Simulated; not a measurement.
## The (100) face of PbO2 (slab Pb5O12): surface electronic structure

Wanted: the bands by layer, the work function or ionisation potential, and valence spectra of the (100) face of PbO2 (slab Pb5O12). Spin–orbit coupling is left out of the bands unless a step names it.

Method: DFT, PBEsol, plane-wave PAW, default files, scalar-relativistic.

## Step 1: The structure

The cell holds 17 atoms: 12 O and 5 Pb. Its edges and angles: a = 3.821 Å, b = 5.404 Å, c = 27.510 Å, α = 90.0°, β = 90.0°, γ = 135.0°. It derives from PbO2. How the cell was made: not stoichiometric; both faces alike. Regions: L1, 2 atoms (2 O); L2, 1 atom (1 Pb); L3, 2 atoms (2 O); mid, 1 atom (1 Pb); rest, 11 atoms (3 Pb and 8 O). Vacuum lies along c.

## Step 2: Layer-resolved bands, DOS and potential

The main run: bands along the zone's path, each state's share in the top and middle regions, the DOS and the planar potential.

File input.yaml:

```yaml
crystal:
  lattice:
    - [3.8211937318, 0.0, 0.0]
    - [-3.8211937318, 3.8211937318, 0.0]
    - [0.0, 0.0, 27.50996]
  atoms:
    - { symbol: O, position: [0.5, 0.5, 0.7367191472] }
    - { symbol: O, position: [0.5, 1.0, 0.7367191472] }
    - { symbol: Pb, position: [1.0, 0.5, 0.6963320146] }
    - { symbol: O, position: [0.5, 1.0, 0.6438045381] }
    - { symbol: O, position: [0.5, 0.5, 0.6438045381] }
    - { symbol: Pb, position: [1.0, 1.0, 0.5978199206] }
    - { symbol: O, position: [0.5, 0.5, 0.549109341] }
    - { symbol: O, position: [0.5, 1.0, 0.549109341] }
    - { symbol: Pb, position: [1.0, 0.5, 0.5] }
    - { symbol: O, position: [0.5, 1.0, 0.450890659] }
    - { symbol: O, position: [0.5, 0.5, 0.450890659] }
    - { symbol: Pb, position: [1.0, 1.0, 0.4021800794] }
    - { symbol: O, position: [0.5, 0.5, 0.3561954619] }
    - { symbol: O, position: [0.5, 1.0, 0.3561954619] }
    - { symbol: Pb, position: [1.0, 0.5, 0.3036679854] }
    - { symbol: O, position: [0.5, 1.0, 0.2632808528] }
    - { symbol: O, position: [0.5, 0.5, 0.2632808528] }
kpoints:
  mp_grid: { grid: [14, 14, 1] }
scf:
  occupations: { method: fermi_dirac, width: 0.05 }
  n_extra_bands: 14
hamiltonian:
  xc: pbesol
  pseudopotentials: { kind: paw }
output:
  forces: true
  write_potential: true
  volumetric_format: []
  dos:
    projected:
      site_lists:
        layer_1: [1, 0]
        layer_2: [2]
        layer_3: [4, 3]
        middle: [8]
        other_layers: [5, 6, 7, 9, 10, 11, 12, 13, 14, 15, 16]
    de: 0.05
    e_range: [-30, 12]
    method: { smearing: { sigma: 0.15, scheme: gaussian } }
  eigenstates:
    kpoints:
      - [0.5, 0.0, 0.0]
      - [0.45, 0.0, 0.0]
      - [0.4, 0.0, 0.0]
      - [0.35, 0.0, 0.0]
      - [0.3, 0.0, 0.0]
      - [0.25, 0.0, 0.0]
      # [... 22 more points ...]
      - [0.07142857, 0.07142857, 0.0]
      - [0.03571429, 0.03571429, 0.0]
    e_range: [-8.0, 4.0]
    unfold:
      supercell_matrix: [[1, 0, 0], [0, 1, 0], [0, 0, 1]]
      layers:
        axis: 3
        edges: [0.117879, 0.329931, 0.433348, 0.566652, 0.670067, 0.88212]
```

Command:

```console
$ dft run input.yaml --threads 8 --pin off --max-ram 20480MiB --backend cpu --events-out ev --progress --plain --runs-dir out
```

Numbers of over 12 decimals in the logs are rounded to 6 here.

The program printed:

```text
scf.n_extra_bands = 14 over 71 filled bands (N_el = 142.0): the run solves 85 bands
Engine: dft, x86_64-unknown-linux-gnu
Pseudopotentials: kind: paw
Pseudopotential: O, paw, valence charge 6, recommended cutoff 420 eV (normal), O.paw
Pseudopotential: Pb, paw, valence charge 14, recommended cutoff 420 eV (normal), Pb.paw
Functional definition: PBEsol
  exchange = pbesol_x
  correlation = pbesol_c
Crystal: 17 atoms, lattice volume = 401.687 Å³
Basis set: ecut = 420 eV, 7819 PW (Γ), exchange–correlation on 54×80×384 points (8 copies of the dense FFT grid, shifted against one another)
Bands: 85, of which v1, the nominal top of the filled ones, is band 71 counted from 1 (70 counted from 0)
Symmetry: 16 space group operations
Space group: P4/mmm (ITA 123), of the structure as read, at distance tolerance 7.4e-5 Å
k-points: 36 of 196
Non-local potential: O, projectors of the file, l = 0: 2, l = 1: 2, l = 2: 1
Non-local potential: Pb, projectors of the file, l = 0: 2, l = 1: 2, l = 2: 2, l = 3: 2
PAW form: soft (Blöchl's): semilocal exchange-correlation on the pseudo side does not see the compensation charge
PAW frozen core: O, regenerated for the run's functional, and the local potential with it (the file was generated under x = pbe(κ = 0.804, μ = 0.219515), c = pbe(β = 0.066725))
PAW frozen core: Pb, regenerated for the run's functional, and the local potential with it (the file was generated under x = pbe(κ = 0.804, μ = 0.219515), c = pbe(β = 0.066725))
PAW one-centre angular grid: O, 110 points (default); XC on 64 Gauss nodes
PAW one-centre angular grid: Pb, 590 points (default); XC on 64 Gauss nodes
Initial density: superposition of atomic densities (neutral atoms: chi_scale 0, normalization atom), corrected by the library's trained network
Initial wavefunctions: pseudopotential atomic-orbital guess
Functional: x = pbesol(κ = 0.804, μ = 0.123457), c = pbesol(β = 0.046)
SCF iter   1: F=—  HF=-65479.439658 eV  |F-HF|=—  |Δ(HF+E_count)|=         —  Δρ=1.70e-2  dr2=2.04e0  ethr=1.77e-3  ⟨swp⟩=8.5  Hψ=15211  notcnv=0  defer=101
preconditioner: auto → LDOS  [metal: Δε(μ)=0.010 eV  Ē_g=14.070 eV  σ=0.050 eV  W_gap=0.05  n_scr=80 (ndim 8)  ℏωp=22.1 eV  f_vac=0.450  D(μ)=18.85/eV (n_scr^D=168)  β→1.0]
SCF iter   2: F=—  HF=-65479.256320 eV  |F-HF|=—  |Δ(HF+E_count)|=   1.83e-1  Δρ=1.07e-2  dr2=1.80e-1  ethr=1.44e-3  ⟨swp⟩=2.0  Hψ=4805  notcnv=0  defer=226
SCF iter   3: F=—  HF=-65479.251022 eV  |F-HF|=—  |Δ(HF+E_count)|=   5.30e-3  Δρ=4.80e-3  dr2=2.32e-1  ethr=1.27e-4  ⟨swp⟩=2.1  Hψ=4222  notcnv=0  defer=226
SCF iter   4: F=—  HF=-65479.246955 eV  |F-HF|=—  |Δ(HF+E_count)|=   4.07e-3  Δρ=1.52e-3  dr2=2.03e-2  ethr=1.27e-4  ⟨swp⟩=1.1  Hψ=2837  notcnv=0  defer=226
SCF iter   5: F=—  HF=-65479.246501 eV  |F-HF|=—  |Δ(HF+E_count)|=   4.54e-4  Δρ=6.58e-4  dr2=4.71e-3  ethr=1.43e-5  ⟨swp⟩=1.1  Hψ=2856  notcnv=0  defer=226
SCF iter   6: F=—  HF=-65479.246621 eV  |F-HF|=—  |Δ(HF+E_count)|=   1.20e-4  Δρ=2.60e-4  dr2=5.46e-4  ethr=3.31e-6  ⟨swp⟩=1.1  Hψ=2921  notcnv=0  defer=226
SCF iter   7: F=—  HF=-65479.246677 eV  |F-HF|=—  |Δ(HF+E_count)|=   5.54e-5  Δρ=5.75e-5  dr2=1.50e-5  ethr=3.84e-7  ⟨swp⟩=2.0  Hψ=3881  notcnv=0  defer=226
SCF iter   8: F=—  HF=-65479.247404 eV  |F-HF|=—  |Δ(HF+E_count)|=   7.28e-4  Δρ=3.06e-5  dr2=4.19e-6  ethr=1.06e-8  ⟨swp⟩=2.8  Hψ=5884  notcnv=0  defer=226
SCF iter   9: F=—  HF=-65479.247406 eV  |F-HF|=—  |Δ(HF+E_count)|=   1.36e-6  Δρ=1.23e-5  dr2=1.44e-6  ethr=2.95e-9  ⟨swp⟩=2.1  Hψ=5120  notcnv=0  defer=226
SCF iter  10: F=—  HF=-65479.247406 eV  |F-HF|=—  |Δ(HF+E_count)|=   4.99e-7  Δρ=8.98e-6  dr2=5.99e-7  ethr=1.01e-9  ⟨swp⟩=2.2  Hψ=4452  notcnv=0  defer=226
SCF iter  11: F=—  HF=-65479.247406 eV  |F-HF|=—  |Δ(HF+E_count)|=   1.47e-7  Δρ=3.90e-6  dr2=1.05e-7  ethr=4.21e-10  ⟨swp⟩=1.7  Hψ=3391  notcnv=0  defer=226
SCF iter  12: F=-65479.247406 eV  HF=-65479.247406 eV  |F-HF|=2.91e-8  |Δ(HF+E_count)|=   1.93e-7  Δρ=1.33e-6  dr2=1.31e-8  ethr=7.04e-11  ⟨swp⟩=25.4  Hψ=31691  notcnv=0
SCF 1 converged in 12 iterations: F = -65479.247406 eV  dr2 = 1.31e-8
  greatest PAW one-centre occupation: 0.986 electrons in one spin orbital (limit 2), on the Pb atom at site 11 (counted from 0), in its partial waves of l = 2
NSCF: frozen V_eff on 30 k-points
WARN: The output density's exchange-correlation potential varies sharply where the density is thin. Do not read a vacuum level from v_tot or v_xc, or from such a field of the output density. On a cell that repeats whose density bears no net charge and no dipole along the vacuum's axis use v_es (v_loc + v_h of the components); under efield.dipole_correction with no amplitude use v_es + v_field, which holds any externa [...]
SCF converged after 12 iterations
Free energy (F): -65479.247406 eV
Harris-Foulkes:  -65479.247406 eV  (|F-HF|=2.91e-8)
Internal energy: -65479.099345 eV  (E = F + TS)
E sigma→0 (E₀):  -65479.173376 eV
Entropy (-TS):   -0.148061 eV (-8.709 meV/atom)
Fermi energy:    0.645618 eV
--- Per-component energies (eV) ---
  E_band       = -1253.815668
  E_kinetic    = 3517.274857
  E_local      = -136870.362238  (includes V_loc(G=0)·N_el)
  E_nonlocal   = 2368.167179
  E_hartree    = 66829.378481
  E_xc         = -1935.157094
  E_vxc        = -1744.727342  (∫ρ·V_xc dr)
  E_paw        = -53153.934089  (= ΣΔE_a)
  E_vpaw       = -2182.929455  (= ΣTr[D̂ρ^β])
  E_aug_tail   = 0.028267  (compensation charges beyond the density's cutoff)
  E_ewald      = 53764.771254
  E_core_change = 0.734038  (= ΣΔE_core)
  E_smearing   = -0.148061  (= −TS)
  E_closure    = 0.000000  (closes the sum)
  Σ components = -65479.247406   (vs F -65479.247406, Δ=0.00e0)
--- Forces (eV/Å), atoms counted from 1 ---
  atom   1  O     -0.00000000     0.00000000     0.00455510
  atom   2  O      0.00000000     0.00000000     0.00455510
  atom   3  Pb     0.00000000     0.00000000    -0.00466536
  atom   4  O      0.00000000     0.00000000     0.00041256
  atom   5  O      0.00000000     0.00000000     0.00041256
  atom   6  Pb     0.00000000     0.00000000     0.00621659
  atom   7  O      0.00000000     0.00000000    -0.33015451
  atom   8  O      0.00000000     0.00000000    -0.33015451
  atom   9  Pb     0.00000000     0.00000000     0.00000000
  atom  10  O      0.00000000     0.00000000     0.33015451
  atom  11  O      0.00000000     0.00000000     0.33015451
  atom  12  Pb     0.00000000     0.00000000    -0.00621659
  atom  13  O      0.00000000     0.00000000    -0.00041256
  atom  14  O      0.00000000     0.00000000    -0.00041256
  atom  15  Pb     0.00000000     0.00000000     0.00466536
  atom  16  O      0.00000000    -0.00000000    -0.00455510
  atom  17  O     -0.00000000     0.00000000    -0.00455510
  max |Σ_I F_I| component: 1.60e-16 eV/Å
--- Band table (eV; the first three rows and the last of 36) ---
  k-point 0: bands = [... 67 lower, 0.4516, 0.7050, 0.7050, 0.7127, 0.7127, 0.7191, 0.7659, 1.1017, ... 10 higher]
  k-point 1: bands = [... 67 lower, 0.6009, 0.6140, 0.6216, 0.6783, 0.6860, 0.7102, 0.7628, 1.2852, ... 10 higher]
  k-point 2: bands = [... 67 lower, 0.3730, 0.3869, 0.6010, 0.6081, 0.6790, 0.7448, 1.0228, 1.6943, ... 10 higher]
  k-point 35: bands = [... 67 lower, 0.6392, 0.6392, 0.7002, 0.7080, 1.2961, 1.2961, 2.3837, 2.7726, ... 10 higher]
```

The job ended after 20 s (8 threads of AMD EPYC 7B13 (Zen 3), shared host; peak memory 2.3 GiB; 2.4 min of CPU time).

This step gave:

```
free energy                                    : -65479.2474 eV
energy at zero smearing                        : -65479.1734 eV
smearing term TS                               : 0.1481 eV
Fermi energy                                   : 0.6456 eV
symmetry operations                            : 16
zero of energy                                 : Fermi level
share of occupied states in no projected shell : 0.0042 of the occupied states in the window
DOS at the Fermi level                         : 17.29 states/eV/cell
work function, upper face                      : 8.695 eV
work function, lower face                      : 8.695 eV
```

A(k,E), total over k along the path and E. Zero: Fermi level.

Ten even steps from '0' (0.1 eV⁻¹) to '9' (12.5 eV⁻¹), each cell a mean:
```
111112210221100111111122112210
100111222210000000000112222100
110011122110000000000011221100
332212233210000112211112322100
765444577642222344444446775322
999755667665555568875556766555
345667777777665676677677777766
222356655666888642345666556678
223434544454333444444355444533
223333344444222333333334444432
332254322346667422223443224566
111355333235797432123642332468
222443333324554443344433332345
234411333333212345553223333321
454211233321000123331113343100
331111211110000011100112111100
000001000010000000000010000100
000001111111000000000111111110
000011000011211000000110000122
000010000001222200001100000012
000211000011122221112110000112
002110000001000122332100000010
```
Columns: k along the path (Å⁻¹) from 0 to 4.65 (not evenly spaced); rows upwards: E (eV) from -7.7 to 2.03.

A(k,E), top over k along the path and E. Zero: Fermi level.

Ten even steps from '_' (0.01 eV⁻¹) to '@' (3.19 eV⁻¹), each cell a mean:
```
__________....____....______________________....____..______
____________........__________________________........______
::....______........__________________________........______
======--::::::----::..________..::----::......::----....____
++++====++**##@@@@%%++--::::::==++==++++++++**##@@@@**==::::
++++**==----++++==**##******##**++++****++====++++++**##****
....::++++++==----==**##%%%%**++++==--==++==**==----==####%%
......::++++--::::::--==****##==::....::--**==--::::----++**
::::--==--::--::::::::::....::============------::::::::::..
--====--::..::------::::......::----==--::::::::------::::..
----::..::--::::..::::--======::..::::::::::--::::::::--====
........::::::::::::::--------::........::--::::::::::::----
......::......::::::............::::::::::....::::::........
....::..____..........__________....::....____..........____
......______........__________________________........______
____________..________________________________..____..______
____________________..______________________..________..____
__________..__________..______________________________....__
________..____________..::::..____________..____________..::
________..______________......::________....______________..
______..______________________..::..__....__________________
____....________________________....::..____________________
```
Columns: k along the path (Å⁻¹) from 0 to 4.65 (not evenly spaced); rows upwards: E (eV) from -7.7 to 2.03.

A(k,E), middle over k along the path and E. Zero: Fermi level.

Ten even steps from '0' (0.03 eV⁻¹) to '9' (4.12 eV⁻¹), each cell a mean:
```
222222100122111222222221001221
111111121211000011000112121100
000011111110000000000011111100
110001111100000000000011111000
543211222211111122211112221111
997654466422111246543334663211
356656778754222566776567876532
223344666666777643355556667667
122224433354443333332354334544
111223333444212321112333334432
111243322355555421123343224555
001255333235898321113642332469
111353233224665532224532332256
113511322233223455454222222332
456211344431000224542123444210
542112222110000011111122221100
110001000010000000000010000100
000000000001000000000000000000
000010000001000000000010000110
000010000001221100001100000012
000100000000233211001000000012
001100000001100212232100000110
```
Columns: k along the path (Å⁻¹) from 0 to 4.65 (not evenly spaced); rows upwards: E (eV) from -7.7 to 2.03.

Peaks of A(k,E) at the labelled points: for each region the eleven nearest the zero at most, each over 6 % of that point's highest, and the highest may be left out; weight and spread sum the levels within three half widths or 0.3 eV, so near peaks share levels. Peaks of the spectral function, the first 40 of 93 rows:

```csv
point,weight on,E (eV),A (1/eV),weight near the peak,rms spread of levels (eV)
"(½,0)",total,-4.8,5.543,7,0.231
"(½,0)",total,-4.38,7.342,7,0.231
"(½,0)",total,-3.62,4.034,2,0
"(½,0)",total,-2.44,5.889,4,0.087
"(½,0)",total,-1.48,4.178,2,0
"(½,0)",total,-0.26,13.93,14,0.198
"(½,0)",total,0.62,4.663,4,0.296
"(½,0)",total,1.76,2.527,2,0.194
"(½,0)",top,-4.34,0.828,0.527,0.136
"(½,0)",top,-3.62,0.563,0.267,0
"(½,0)",top,-2.38,2.086,1.422,0.08
"(½,0)",top,-1.48,0.982,0.489,0
"(½,0)",top,0,2.126,2.041,0.188
"(½,0)",top,0.64,1.812,1.525,0.283
"(½,0)",middle,-4.84,2.854,2.75,0.215
"(½,0)",middle,-4.44,2.187,2.75,0.215
"(½,0)",middle,-3.62,0.662,0.267,0
"(½,0)",middle,-2.52,0.96,0.51,0.019
"(½,0)",middle,-1.48,1.389,0.704,0
"(½,0)",middle,-0.44,4.343,4.34,0.185
"(½,0)",middle,1.74,1.551,1.154,0.175
Γ,total,-4.54,4.708,5,0.191
Γ,total,-4.2,5.859,5,0.191
Γ,total,-3.5,4.729,5,0.271
Γ,total,-2.94,5.005,5,0.271
Γ,total,-2.1,6.927,6,0.172
Γ,total,-1.86,7.063,6,0.172
Γ,total,-0.82,9.71,11,0.283
Γ,total,-0.54,9.542,13,0.381
Γ,total,0.06,11.98,10,0.232
Γ,total,1.06,3.224,3,0.181
Γ,total,1.4,3.926,3,0.181
Γ,top,-5.6,0.389,0.214,0
Γ,top,-4.22,0.784,0.492,0.126
Γ,top,-3.5,0.852,0.996,0.276
Γ,top,-2.92,1.033,0.996,0.276
Γ,top,-2.16,1.222,0.993,0.173
Γ,top,0.06,4.094,2.993,0.165
Γ,top,1.04,0.693,0.741,0.397
Γ,top,1.36,0.656,0.503,0.181
```

The DOS has structure finer than the step of the table below, so its rows give means over 1 eV, whole bins alone (the curve runs from -20.4 to 6.97 eV). Peaks (eV: height): total -17.6: 19.6, -16.9: 21.8, -15.4: 55.9, -0.5: 21.3; O 2p -2.7: 12.3, -0.5: 20.8, 2.4: 4.42; Pb 6s -7.8: 2.92, -7.0: 2.30, 2.4: 3.02, 2.9: 2.86; Pb 6p -17.4: 1.69, -16.9: 1.87, -3.4: 1.86, -2.8: 1.87; O 2s -17.6: 12.2, -16.9: 13.9, -14.2: 4.89.

DOS against E, zero at the Fermi level; means over each step; values in states/eV/cell:

```csv
E (eV),total,O 2p,Pb 6s,Pb 6p,O 2s,Pb 5d
-19,0.119,6.1e-4,0.0254,0.0100,0.0828,3.0e-4
-18,8.95,0.0665,0.490,0.861,5.69,1.82
-17,14.3,0.128,0.146,1.20,8.95,3.83
-16,9.57,0.154,0.00576,0.0312,0.389,8.99
-15,29.2,0.360,0.0426,0.208,1.36,27.3
-14,11.3,0.115,0.0842,0.189,3.78,7.14
-13,0.506,0.00222,3.3e-4,0.00405,0.209,0.289
-12,0,0,0,0,0,0
-11,0,0,0,0,0,0
-10,0,0,0,0,0,0
-9,0.0258,0.0113,0.0142,1.9e-5,1.2e-4,2.0e-4
-8,3.34,1.43,1.78,0.00900,0.0981,0.0166
-7,3.65,1.51,1.82,0.0183,0.279,0.0120
-6,2.03,0.820,0.962,0.0147,0.225,0.00474
-5,2.26,1.47,0.307,0.349,0.104,0.0155
-4,8.45,6.47,0.118,1.47,0.219,0.0750
-3,12.0,9.72,0.0495,1.63,0.332,0.105
-2,9.03,8.09,0.0319,0.525,0.174,0.109
-1,17.9,17.2,0.0339,0.187,0.0891,0.213
0,13.3,13.0,0.0490,0.0441,0.0366,0.0846
1,1.36,0.958,0.317,0.0170,0.0491,0.00174
2,5.41,3.12,2.07,0.0238,0.0811,0.00636
3,3.34,1.89,1.33,0.0384,0.0297,0.00202
4,0,0,0,0,0,0
5,0.0252,3.8e-4,9.9e-4,0.0181,0.00379,0
6,1.81,0.144,0.0654,1.23,0.228,0.00183
```

Sums over each group's atoms; a table of it gives point samples, which can step over narrow peaks. Table of DOS of the group by E, zero at the Fermi level; 7 of 15 lines; values in states/eV:

```csv
E (eV),other layers: O 2p,layer 1: O 2p,layer 3: O 2p,other layers: Pb 6s,other layers: Pb 6p,middle: Pb 6s,other layers: O 2s
-19,0,0,0,4.9e-5,1.2e-5,2.9e-5,2.1e-4
-18,0.0493,0.00567,0.0109,0.393,0.455,0.123,3.58
-17,0.102,0.0500,0.0239,0.131,0.850,0.00526,6.82
-16,0.00844,2.2e-4,0.00125,7.9e-5,2.7e-4,1.2e-5,0.0933
-15,0.190,0.0832,0.0556,0.0227,0.134,0.00737,0.913
-14,0.0540,0.0139,0.0173,0.0343,0.0895,0.0127,2.08
-13,4.4e-5,2.5e-5,1.4e-5,0,5.4e-5,0,0.00559
-12,0,0,0,0,0,0,0
-11,0,0,0,0,0,0,0
-10,0,0,0,0,0,0,0
-9,0,0,0,0,0,0,0
-8,1.49,0.128,0.312,1.37,0.00709,0.757,0.0723
-7,1.22,0.178,0.454,1.53,0.0123,0.280,0.252
-6,0.527,0.147,0.161,0.507,0.00897,0.171,0.147
-5,0.384,0.0460,0.0688,0.161,0.0542,0.0273,0.0484
-4,4.62,0.402,1.53,0.0525,1.01,0.0220,0.159
-3,6.14,1.12,1.64,0.0211,0.826,0.00546,0.169
-2,4.99,1.71,1.07,0.0236,0.319,0.00716,0.111
-1,11.8,3.07,2.51,0.0229,0.113,0.00897,0.0623
0,9.09,5.08,2.10,0.0258,0.0206,0.0163,0.0246
1,0.455,0.0872,0.0840,0.159,0.0108,0.0803,0.0383
2,2.39,0.192,0.421,1.01,0.0140,0.763,0.0552
3,1.36,0.705,0.576,0.957,0.0343,0.0271,0.0176
4,0,0,0,0,0,0,0
5,0,0,0,0,7.9e-6,0,0
6,0.0991,0.00942,0.0295,0.0423,0.731,0.0304,0.224
```

(Continued in part 2 of 3.)

[Logs are printed without paths, hosts, clocks, repeated set-up lines and the standing remarks that a program may print on its own settings, such as how far it seeks lower states.]

[Hosts, paths, dates, database ids (printed as entryN), source tags and the programs' standing remarks are cut or masked in the printed files.]

[Maps of the electrostatic potential energy from the program leave out the sawtooth potential of an applied field or a dipole correction, so their vacuum need not be flat; work functions include it.]
